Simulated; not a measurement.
**Formation energy and levels of the self-interstitial S_i (4-fold void) in CdS (F-43m)**

Charge states of S_i (4-fold void) in CdS (F-43m), set against the band edges. Model: a cell of 54 host atoms with 1 S put in.

Main program and level: unnamed code; place-levels on r2SCAN runs: charge-transition levels and formation energies with image-charge correction and potential alignment at the atomic sites; PAW set soft_1.

**1. The structure**

The cell holds 55 atoms: 27 Cd and 28 S. Its edges and angles: a = 12.471 Å, b = 12.471 Å, c = 12.471 Å, α = 60.0°, β = 60.0°, γ = 60.0°. It derives from CdS (space group F-43m). Nearest the centre at fractional (0.083, 0.750, 0.750): S55 at 0.00 Å, Cd17 at 2.55 Å, Cd13 at 2.55 Å, Cd5 at 2.55 Å, Cd35 at 2.55 Å, S52 at 2.94 Å, S48 at 2.94 Å, S54 at 2.94 Å.

Known beforehand: the electronic dielectric constant, 6.49, and the static one, 10.34, computed on the host (DFPT, PBEsol, on the r2SCAN cell), and a cell off the functional's own equilibrium shifts the ionic part.

The cell's shortest repeat is 12.5 Å.

**2. What was run first**

Levels follow from differences of total energies between charge states, each relaxed by itself.

Each atom starts 0.05 Å or so off its site in a random direction: a symmetric start keeps its symmetry, and would miss off-centre moves and Jahn–Teller distortions. Forces are taken at one point at (¼, ¼, ¼). The cell holds 2 electrons more than the neutral one, with a uniform background that keeps it neutral on the whole.

The sampling was tested on the host first: at the k-points planned (1x1x1 shifted 0.25 0.25 0.25) its energy lies 0.033 eV an atom from the dense-mesh value, so the final energies take a denser sampling.

One state's input; the others differ in charge, spin, start and seed, and in occupations where the table says so.

qm2.relax/input.yaml

```yaml
crystal:
  lattice:
    - [0.0, 8.81802939, 8.81802939]
    - [8.81802939, 0.0, 8.81802939]
    - [8.81802939, 8.81802939, 0.0]
  atoms:
    - { symbol: Cd, position: [0.0, 0.0, 0.0] }
    - { symbol: S, position: [0.25, 0.25, 0.25] }
    - { symbol: Cd, position: [0.0, 0.0, 0.33333333] }
[... 1 atom line left out ...]
    - { symbol: Cd, position: [0.0, 0.0, 0.66666667] }
[... 1 atom line left out ...]
    - { symbol: Cd, position: [0.0, 0.33333333, 0.0] }
[... 2 atom lines left out ...]
    - { symbol: S, position: [0.25, 0.58333333, 0.58333333] }
[... 1 atom line left out ...]
    - { symbol: S, position: [0.25, 0.58333333, 0.91666667] }
    - { symbol: Cd, position: [0.0, 0.66666667, 0.0] }
[... 2 atom lines left out ...]
    - { symbol: S, position: [0.25, 0.91666667, 0.58333333] }
    - { symbol: Cd, position: [0.0, 0.66666667, 0.66666667] }
[... 3 atom lines left out ...]
    - { symbol: Cd, position: [0.33333333, 0.0, 0.33333333] }
[... 7 atom lines left out ...]
    - { symbol: Cd, position: [0.33333333, 0.33333333, 0.66666667] }
[... 3 atom lines left out ...]
    - { symbol: Cd, position: [0.33333333, 0.66666667, 0.33333333] }
[... 1 atom line left out ...]
    - { symbol: Cd, position: [0.33333333, 0.66666667, 0.66666667] }
[... 1 atom line left out ...]
    - { symbol: Cd, position: [0.66666667, 0.0, 0.0] }
[... 3 atom lines left out ...]
    - { symbol: Cd, position: [0.66666667, 0.0, 0.66666667] }
[... 6 atom lines left out ...]
    - { symbol: S, position: [0.91666667, 0.58333333, 0.91666667] }
    - { symbol: Cd, position: [0.66666667, 0.66666667, 0.0] }
[... 2 atom lines left out ...]
    - { symbol: S, position: [0.91666667, 0.91666667, 0.58333333] }
[... 1 atom line left out ...]
    - { symbol: S, position: [0.91666667, 0.91666667, 0.91666667] }
    - { symbol: S, position: [0.083333, 0.75, 0.75] }
  host:
    repeats: [3, 3, 3]
    atoms:
      - { symbol: Cd, position: [0.0, 0.0, 0.0] }
      - { symbol: S, position: [0.75, 0.75, 0.75] }
total_charge: -2
basis:
  ecutwfc: 500
  xc_grid: 2
hamiltonian:
  xc: r2scan
  pseudopotentials: { kind: paw, paw: { folder: soft_1 } }
kpoints:
  mp_grid: { grid: [1, 1, 1], shift: [0.25, 0.25, 0.25] }
scf:
  occupations: { method: fixed }
  max_iter: 60
output:
  forces: true
  charged_corrections:
    epsilon: 6.49
    static_epsilon: 10.34
    defect_position: [0.083333, 0.75, 0.75]
relax:
  f_tol: 0.02
  max_steps: 80
  random_displacement: { amplitude: 0.05, seed: 8808 }
checkpoint:
  write: "../qm2.relax.run"
  compress: false
  write_wavefunctions: true
  write_every: 100000
```

Launch:

```console
$ dft run input.yaml --threads 6 --pin off --max-ram 37683MiB --backend cuda --events-out ev --progress --plain --runs-dir out
```

The relaxed structure is kept and the sampling changed to a 2×2×2 shifted mesh.

The run of this state that the levels use, under r2SCAN:

qm2.point/input.yaml

```yaml
crystal:
  checkpoint: "../qm2.relax.run"
  host: checkpoint
total_charge: -2
basis:
  ecutwfc: 500
  xc_grid: 2
hamiltonian:
  xc: r2scan
  pseudopotentials: { kind: paw, paw: { folder: soft_1 } }
kpoints:
  mp_grid: { grid: [2, 2, 2], shift: [0.5, 0.5, 0.5] }
scf:
  occupations: { method: fermi_dirac, width: 0.01 }
  max_iter: 60
output:
  forces: true
  eigenvalues: true
  charged_corrections:
    epsilon: 6.49
    static_epsilon: 10.34
    defect_position: [0.083333, 0.75, 0.75]
  eigenstates: { localisation: true }
  populations: true
  band_densities: [{ bands: [v1, v1] }, { bands: [c1, c1] }]
  write_density: true
  write_potential: true
  volumetric_format: npy
  elf: true
checkpoint:
  read: "../qm2.relax.run"
  write: "../qm2.point.run"
  compress: false
  write_wavefunctions: false
  write_every: 100000
```

Relaxations under r2SCAN at one point at (¼, ¼, ¼); times on 1 × NVIDIA H100 80GB HBM3 with 6 threads of AMD EPYC 7R13 (Zen 3), shared host:

```csv
charge,moment (μB),occupations,outcome,steps,largest displacement against the far atoms (Å),time
−2,0,fixed,converged,8,0.28,16 s
−1,1,fixed,converged,23,0.82,53 s
0,0,fixed,converged,21,2.20,31 s
+1,1,fixed,converged,24,2.36,61 s
```

Single points under r2SCAN at a 2×2×2 shifted mesh; times on 1 × NVIDIA H100 80GB HBM3 with 6 threads of AMD EPYC 7R13 (Zen 3), shared host:

```csv
charge,moment (μB),occupations,outcome,time
−2,0,fermi-dirac,converged,11 s
−1,1,fermi-dirac,converged,29 s
0,0,fermi-dirac,converged,11 s
+1,1,fermi-dirac,converged,30 s
```

Distances (Å) from S55 to the nearest atoms after relaxation with r2SCAN:

```csv
charge,moment (μB),1.,2.,3.,4.,5.,6.
−2,0,Cd 2.47,Cd 2.47,Cd 2.47,Cd 2.47,S 3.20,S 3.20
−1,1,Cd 2.45,Cd 2.64,S 2.64,Cd 2.69,Cd 2.70,S 3.27
0,0,S 2.11,Cd 2.48,Cd 2.58,Cd 2.99,S 3.20,S 3.52
+1,1,S 2.03,Cd 2.57,Cd 2.86,Cd 2.90,S 3.22,S 3.53
```

**3. Placing the levels, r2SCAN**

A charged cell interacts with its images and the background, and its potential has another zero than the host's. place-levels removes the first by a point-charge model, screened by the static dielectric constant since the ions have relaxed around the charge, and the second by comparing potentials at atoms far from the defect.

The host is a run of the defect-free crystal in the same cutoffs, grids and k-points, so that basis and sampling errors cancel in part in the differences. The host is run in a cell of 2 atoms on a matching mesh. Its band edges are searched through the zone by a band path, so the gap is smaller than, or equal to, that on the mesh. Chemical potentials are energies per atom of S (S12 rings, Pnnm, not the stable S8 form), run with the same functional and cutoff.

levels.point.yaml

```yaml
host:
  run: host.point.run
states: [qm2.point.run, qm1_M1.point.run, q0.point.run, qp1_M1.point.run]
geometry_from:
  qm2.point.run: qm2.relax.run
  qm1_M1.point.run: qm1_M1.relax.run
  q0.point.run: q0.relax.run
  qp1_M1.point.run: qp1_M1.relax.run
  host.point.run: host.relax.run
chemical_potentials:
  S:
    energy: -905.804739
    dataset: "<sha256 of the dataset>"
epsilon: 6.49
static_epsilon: 10.34
vertical:
  - { from: qm2.point.run, to: qm2.point_neutral.run }
  - { from: qm1_M1.point.run, to: qm1_M1.point_neutral.run }
  - { from: qp1_M1.point.run, to: qp1_M1.point_neutral.run }
```

Launch:

```console
$ dft place-levels levels.point.yaml -- --threads 6 --pin off --max-ram 37683MiB
```

Numbers of over 12 decimals in the logs are rounded to 6 here.

Output:

```text
[... repeated set-up lines and file paths are left out, and long positions are rounded to six places ...]
(+1/0) 0.406 eV above the valence edge, 1.131 eV under the conduction edge
(0/-1) 2.672 eV above the valence edge, in the conduction band; not on the lower envelope
(-1/-2) 1.712 eV above the valence edge (+1.842 eV without the band-filling correction), in the conduction band; not on the lower envelope
(0/-2) 2.192 eV above the valence edge (+2.257 eV without the band-filling correction), in the conduction band: charges between them are lowest nowhere
formation energy of charge +1: +1.437 eV with the Fermi level at the valence edge
formation energy of charge 0: +1.843 eV with the Fermi level at the valence edge
formation energy of charge -1: +4.515 eV with the Fermi level at the valence edge
formation energy of charge -2: +6.227 eV with the Fermi level at the valence edge
vertical -2 to 0: no energy, since no alignment is typed
  the change from vertical[0].from (qm2.point.run) to vertical[0].to (qm2.point_neutral.run): by its potential at epsilon 6.49 it stands at 0.070 0.737 0.738, with an rms radius of about 3.0 Å (1.7 1.7 1.7 Å across the planes of the cell's vectors); [...]
vertical -1 to 0: no energy, since no alignment is typed
  the change from vertical[1].from (qm1_M1.point.run) to vertical[1].to (qm1_M1.point_neutral.run): by its spins about the atoms it stands at 0.218 0.843 0.644, with an rms radius of about 2.5 Å (1.8 1.1 1.5 Å across the planes of the cell's vectors); [...]
vertical +1 to 0: no energy, since no alignment is typed
  the change from vertical[2].from (qp1_M1.point.run) to vertical[2].to (qp1_M1.point_neutral.run): its place and width are not told
  edges by r2scan, gap 1.537 eV; the host is sampled to repeats of 24.94 Å
  the defect's cells are sampled to repeats of 24.94 Å, like sampling
  charge +1: -248653.7773 eV with its correction of +0.301 eV, at epsilon 10.34, aligned at sites: +0.1201 eV, mean over 24 atomic sites at or beyond 6.24 Å from the defect at [0.0833, 0.7500, 0.7500], with -0.000002 for the charge's moments and without [...]
  charge 0: +0.092 eV for its dipole among its images, +0.000 omitted
  charge -1: -248638.0599 eV with its correction of +0.043 eV, at epsilon 10.34, aligned at sites: +0.1380 eV, mean over 24 atomic sites at or beyond 6.24 Å from the defect at [0.0833, 0.7500, 0.7500], with +0.000009 for the charge's moments and without [...]
  charge -2: -248629.8979 eV with its correction of +0.483 eV, at epsilon 10.34, aligned at sites: +0.1205 eV, mean over 24 atomic sites at or beyond 6.24 Å from the defect at [0.0833, 0.7500, 0.7500], with +0.000000 for the charge's moments and without [...]
  of states[3] (qp1_M1.point.run): the width of its charge, or of the change of it in a vertical transition, is not read, and a band state would take no correction: the longest wave of the two runs' potentials is 1.27 times that of the charge at a point at [...]
  of states[2] (q0.point.run): its alignment with the host at atomic sites is doubtful: a part of the defect, S at [0.2394, 0.0204, 0.5246], stands 3.83 Å off the defect's place or the host's site by it, at or past 3.72 Å (0.6 of the 6.24 Å from which on the [...]
  of states[1] (qm1_M1.point.run): the far atoms show a dipole or second moment of the defect's charge, for which the correction takes or leaves out 0.108 eV: further moments aren't read, and the relaxed atoms' own pattern can pass for one, so compare a [...]
  of states[0] (qm2.point.run): it parts from the run that its charge is read beside by 2 carriers, of which the mean alone is read, by its potential at epsilon 6.49, taken for that of held ions (one typed too small widens it): that is narrow, but one of them [...]
  of vertical[0].from (qm2.point.run): it parts from the run that its charge is read beside by 2 carriers, of which the mean alone is read, by its potential at epsilon 6.49, taken for that of held ions (one typed too small widens it): that is narrow, but one [...]
  vertical[0].to (qm2.point_neutral.run): levels filled in part (TS 0.020 eV): its energy is of no whole electron's
  of vertical[1].from (qm1_M1.point.run): stability_check_not_made
  of vertical[2].from (qp1_M1.point.run): stability_check_not_made; [...]
```

It took 0.39 s on 6 threads of AMD EPYC 7R13 (Zen 3), shared host.

Levels between the charges placed, in eV above the valence top:

```csv
,gap (eV),(+1/0),(0/−1),(−1/−2)
r2SCAN,1.54,0.41,2.67,1.71
```

Corrections by state:

```csv
charge,moment (μB),image terms and alignment (eV),band filling (eV),ε used,"over the lowest of its charge, as the program ranks them, band filling apart (eV)"
+1,1.0,0.301,-,10.34,0.000
0,0.0,0.092,-,-,0.000
−1,1.0,0.043,-,10.34,0.000
−2,0.0,0.483,-0.130,10.34,0.000
```

The charged structures listed were also run neutral, and place-levels reads from each pair, by the potential or the spins, how wide the charge is by which they differ; that can be the carrier of either run.

```csv
charge,rms radius (Å),spread where it is widest against the cell (Å),wide from (Å),reading
−1,2.5,1.75,1.76,narrow
−2,3.0,1.72,1.76,narrow
```

The neutral runs of these pairs need not share the spin of the lowest neutral state, and very wide values only mean spread over the cell.

From the program's caveats on the states, each cut to its opening words:

- charge +1 (1 μB): the width of its charge, or of the change of it in a vertical transition, is not read, and a band state would take no correction: the longest wave of the two [...]
- charge +1 (1 μB): its alignment with the host at atomic sites is doubtful: a part of the defect, S at [0.3516, 0.8940, 0.5262], stands 3.72 Å off the defect's place or the [...]
- charge +1 (1 μB): the far atoms show a dipole or second moment of the defect's charge, for which the correction takes or leaves out 0.078 eV: further moments aren't read, and [...]
- charge +1 (1 μB), −1 (1 μB): flagged: stability check not made
- charge 0: its alignment with the host at atomic sites is doubtful: a part of the defect, S at [0.2394, 0.0204, 0.5246], stands 3.83 Å off the defect's place or the [...]
- charge 0: the far atoms show a dipole or second moment of the defect's charge, for which the correction takes or leaves out 0.092 eV: further moments aren't read, and [...]
- charge −1 (1 μB): the far atoms show a dipole or second moment of the defect's charge, for which the correction takes or leaves out 0.108 eV: further moments aren't read, and [...]
- charge −2: it parts from the run that its charge is read beside by 2 carriers, of which the mean alone is read, by its potential at epsilon 6.49, taken for that of held [...]
- charge −2: a band-filling correction moves a carrier to the host's band edge, which changes its energy by -0.130 eV

The host's formation energy from the elements is -0.806 eV per atom; it sets how far the chemical potentials can move.

Limit set by the element alone; other compounds of these elements are not counted. Chemical potentials from the elements' reference states: Cd 0.00 eV, S -1.61 eV. Formation energy by charge state (Cd-rich; gap 1.54 eV):

```csv
charge,at valence top (eV),at conduction bottom (eV),correction included (eV)
+1,3.05,4.59,0.30
0,3.45,3.45,0.09
−1,6.13,4.59,0.04
−2,7.84,4.76,0.35
```

(Fermi level (eV), lowest formation energy (eV)): (0.00, 3.05), (0.14, 3.19), (0.28, 3.33), (0.42, 3.45), (0.56, 3.45), (0.70, 3.45), (0.84, 3.45), (0.98, 3.45), (1.12, 3.45), (1.26, 3.45), (1.40, 3.45), (1.54, 3.45)

Limit set by the element alone; other compounds of these elements are not counted. Chemical potentials from the elements' reference states: S 0.00 eV, Cd -1.61 eV. Formation energies (S-rich), with the Fermi level at the valence top and at the conduction bottom (gap 1.54 eV):

```csv
charge,at valence top (eV),at conduction bottom (eV),correction included (eV)
+1,1.44,2.97,0.30
0,1.84,1.84,0.09
−1,4.51,2.98,0.04
−2,6.23,3.15,0.35
```

Fermi level (eV), lowest formation energy (eV) and a bar from the least value:
```
     0.00       1.44 
     0.14       1.58 ##########
     0.28       1.72 #####################
     0.42       1.84 ##############################
     0.56       1.84 ##############################
     0.70       1.84 ##############################
     0.84       1.84 ##############################
     0.98       1.84 ##############################
     1.12       1.84 ##############################
     1.26       1.84 ##############################
     1.40       1.84 ##############################
     1.54       1.84 ##############################
```

**4. The same at the relaxations' own k-points**

The relaxations' own energies give the levels at their sampling, for comparison.

levels.relax_mesh.yaml

```yaml
host:
  run: host.relax.run
states: [qm2.relax.run, qm1_M1.relax.run, q0.relax.run, qp1_M1.relax.run]
chemical_potentials:
  S:
    energy: -905.804739
    dataset: "<sha256 of the dataset>"
```

Launch:

```console
$ dft place-levels levels.relax_mesh.yaml -- --threads 6 --pin off --max-ram 37683MiB
```

Output:

```text
(+1/0) 0.136 eV above the valence edge, 1.382 eV under the conduction edge
(0/-1) 2.764 eV above the valence edge, in the conduction band; not on the lower envelope
[...]
formation energy of charge +1: +1.298 eV with the Fermi level at the valence edge
formation energy of charge 0: +1.434 eV with the Fermi level at the valence edge
formation energy of charge -1: +4.198 eV with the Fermi level at the valence edge
formation energy of charge -2: +5.998 eV with the Fermi level at the valence edge
  edges by r2scan, gap 1.518 eV; the host is sampled to repeats of 12.47 Å
[... the lines on each state left out ...]
```

It took 0.13 s on 6 threads.

Levels between neighbouring charges, in eV above the valence top:

```csv
,gap (eV),(+1/0),(0/−1),(−1/−2)
"one point at (¼, ¼, ¼)",1.52,0.14,2.76,1.80
a 2×2×2 shifted mesh,1.54,0.41,2.67,1.71
```

Going from one point at (¼, ¼, ¼) to a 2×2×2 shifted mesh moves the levels that carry no band-filling term by up to 0.27 eV and formation energies against the elements by up to 0.41 eV; band-filling terms, which differ between samplings, are in these energies.

**5. Results**

```
gap of the host                                                          : 1.54 eV (r2SCAN)
level (plus 1/0)                                                         : 0.41 eV above the valence top
level (0/minus 1)                                                        : 2.67 eV above the valence top, past the conduction bottom, not a change between lowest states
level (minus 1/minus 2)                                                  : 1.71 eV above the valence top, past the conduction bottom, not a change between lowest states (1.84 eV above the valence top without the band-filling term)
lowest of the charges placed, just above the valence top (0.02 eV)       : +1
lowest of the charges placed, just below the conduction bottom (0.02 eV) : 0
lowest formation energy at mid-gap of the charges run, Cd-rich           : 3.45 eV
lowest formation energy at mid-gap of the charges run, S-rich            : 1.84 eV
```

Of the charges placed (−2, −1, 0 and +1), the lowest changes at 0.41 eV (+1/0) above the valence top, in a gap of 1.54 eV. Charges above +1 were not placed, so these runs say nothing of levels that involve them. States placed: +1 at 1 μB; 0 at 0 μB; −1 at 1 μB; −2 at 0 μB. Other spin states or structures, where not listed, weren't placed. The program finds carriers beyond a band edge of the host and adds a band-filling term at charge −2 (-0.13 eV); steps to such a charge show no bound level, and a defect level inside a band would be read the same way. At charge −1, 0 and +1 the atom put in ends up to 2.3 Å from its starting place, so the name tells the start alone and the levels can join different sites. Going from one point at (¼, ¼, ¼) to a 2×2×2 shifted mesh moves the levels that carry no band-filling term by up to 0.27 eV and formation energies against the elements by up to 0.41 eV; band-filling terms, which differ between samplings, are in these energies. Charge −2 ran without spin polarisation alone, with filled and empty levels under 1 eV apart; a triplet, if lower, would move its levels. The program doubts the alignment of potentials for at least one state, a sign that the cell is small. What this leaves open: r2SCAN makes the gap too small and tends to spread out bound carriers; spin–orbit coupling, which can matter with heavy atoms, is left out; force components of up to 0.15 eV/Å remain in a run at the final settings.

[Logs are printed without paths, hosts, clocks, repeated set-up lines and the standing remarks that a program may print on its own settings, such as how far it seeks lower states.]

[Hosts, paths, dates, database ids (printed as entryN), source tags and the programs' standing remarks are cut or masked in the printed files.]

[Where a table of states has a column of steps, it counts the stored structures, which are thinned; the runs took as many ionic steps or more.]

[A defect's name tells the site on which it was built; relaxed atoms can leave that site.]

[For some hosts the program warned that the k-mesh of the response run may be too coarse for force constants and the static dielectric constant; such warnings are not shown here.]
